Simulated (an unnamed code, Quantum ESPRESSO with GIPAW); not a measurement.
# KPF6: working out the 39K quadrupolar coupling

A plane-wave PAW calculation (PBEsol, the unnamed code) gives this electric field gradient, in 10²¹ V/m² and Cartesian axes, at one K site of KPF6 (atom 1; KF12; site symmetry -3m):

```
     -0.5092        0.0000        0.0000
      0.0000       -0.5092        0.0000
      0.0000        0.0000        1.0184
```

39K has spin 3/2, Q = 0.0603 barn and |γ|/2π = 1.9893 MHz/T. The cell is the R-3m form of a database entry, atoms relaxed, static and at 0 K. 

**Task.** Find C_Q, η_Q and ν_Q, and the shift and width of the central transition under fast MAS at 14.1 T and 20 T.

1. The tensor is symmetric and traceless. Its eigenvalues, ordered by size, are V_xx = -0.5092, V_yy = -0.5092 and V_zz = 1.0184.

2. η_Q = (V_xx − V_yy)/V_zz = 0.000.

3. C_Q = eQV_zz/h. One unit of 10²¹ V/m² with one barn gives 24.18 MHz, so C_Q = 24.18 × 0.0603 × 1.0184 = 1.485 MHz. A spectrum shows its size, not its sign.

4. ν_Q = 3C_Q/[2I(2I−1)] = 0.742 MHz in size, and P_Q = |C_Q|√(1 + η²/3) = 1.485 MHz.

5. The resonances lie at ν0 = 28.05 and 39.79 MHz, so ν_Q/ν0 is 0.026 at most and second order holds. The centre of gravity moves by δ_Q = −(3/40)(P_Q/ν0)² F × 10⁶ ppm, with F = [I(I+1) − 3/4]/[I²(2I−1)²] = 0.3333: -70.1 ppm at 14.1 T and -34.8 ppm at 20 T.

6. Summing the second-order term over orientations gives a full width of 150 ppm (4.2 kHz) and 74.6 ppm (3.0 kHz). In ppm both fall as 1/B²: (14.1/20)² = 0.497. The spinning rate must pass the static width for this shape to show cleanly.

Run time: 1 s on 4 threads of Arm Neoverse V2, shared host (unnamed code, SCF and fields at the nuclei, PBEsol, KPF6, 8 atoms, k-mesh 4×4×4, cutoff 420 eV).

[Banner, clock, file and message-heading lines were taken out of the pw.x and gipaw.x logs.]

[Logs are printed without paths, hosts, clocks, repeated set-up lines and the standing remarks that a program may print on its own settings, such as how far it seeks lower states.]

[Hosts, paths, dates, database ids (printed as entryN), source tags and the programs' standing remarks are cut or masked in the printed files.]

[This study's Quantum ESPRESSO runs used a patched development version (8.0dev).]
